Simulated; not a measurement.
BeTe (F-43m): birefringence under uniaxial strain

Cubic BeTe (F-43m) is strained along the cube axis z = [001] with x and y held fixed, and the static electronic response is computed along x and z.

Cell: a, b, c = 3.917, 3.917, 3.917 Å (primitive vectors), 2 atoms.

Method: r2SCAN, independent particles, k-mesh 8×8×8 with interpolation inside its cells, Gaussian parameter 0.1 eV.

Launch of the response step: `dft run input.yaml --threads 4 --pin off --max-ram 8192MiB --backend cpu --events-out ev --progress --plain --runs-dir out`. The series took 86 s in all, on 4 threads of Intel(R) Xeon(R) Processor @ 2.70GHz, on a shared host.

```tsv
strain along z (%)	ε∞ along x	ε∞ along z	ε_z − ε_x
-2.0	7.3411	7.1946	-0.1465
-1.0	7.2896	7.2169	-0.0727
+0.0	7.2411	7.2411	+0.0000
+1.0	7.1956	7.2672	+0.0717
+2.0	7.1529	7.2954	+0.1425
+3.0	?	?	?
```

To first order the splitting is linear in the strain, ε_z − ε_x = −ε² (p₁₁ − p₁₂) · strain.

Working, on the rows shown:

| x = strain | y = ε_z − ε_x |
| --- | --- |
| -0.02 | -0.1465 |
| -0.01 | -0.0727 |
| 0 | 0 |
| 0.01 | 0.0717 |
| 0.02 | 0.1425 |

Means: x̄ = -2.2204e-17, ȳ = -0.001. Σ(x − x̄)(y − ȳ) = 0.007224, Σ(x − x̄)² = 0.001. Slope = 0.007224 / 0.001 = 7.224; intercept = ȳ − slope · x̄ = -0.001. The line misses the rows shown by at most 0.001.

Problem. What does the fit predict for the withheld row, and how well does it do?

Solution. At x = 0.03 the line gives y = 0.21572. The run gave +0.2123, so the extrapolation is off by 0.0034, 1.0 % of the range in the table.

Between the rows on either side of x = 0 the slope is (0.0717 − -0.0727) / (0.01 − (-0.01)) = 7.22. So p₁₁ − p₁₂ = −7.22 / 7.24² = -0.138, and 1 % of strain gives n_z − n_x = +0.0134. These are long-wavelength values at fixed fractional positions; over small gaps they hang strongly on the gap. The cell comes from an older database entry, whose edges can be off by a per cent or so. Excitons are left out and so are local fields; r2SCAN gaps are as a rule too small. Spin-orbit coupling is left out.

[Logs are printed without paths, hosts, clocks, repeated set-up lines and the standing remarks that a program may print on its own settings, such as how far it seeks lower states.]
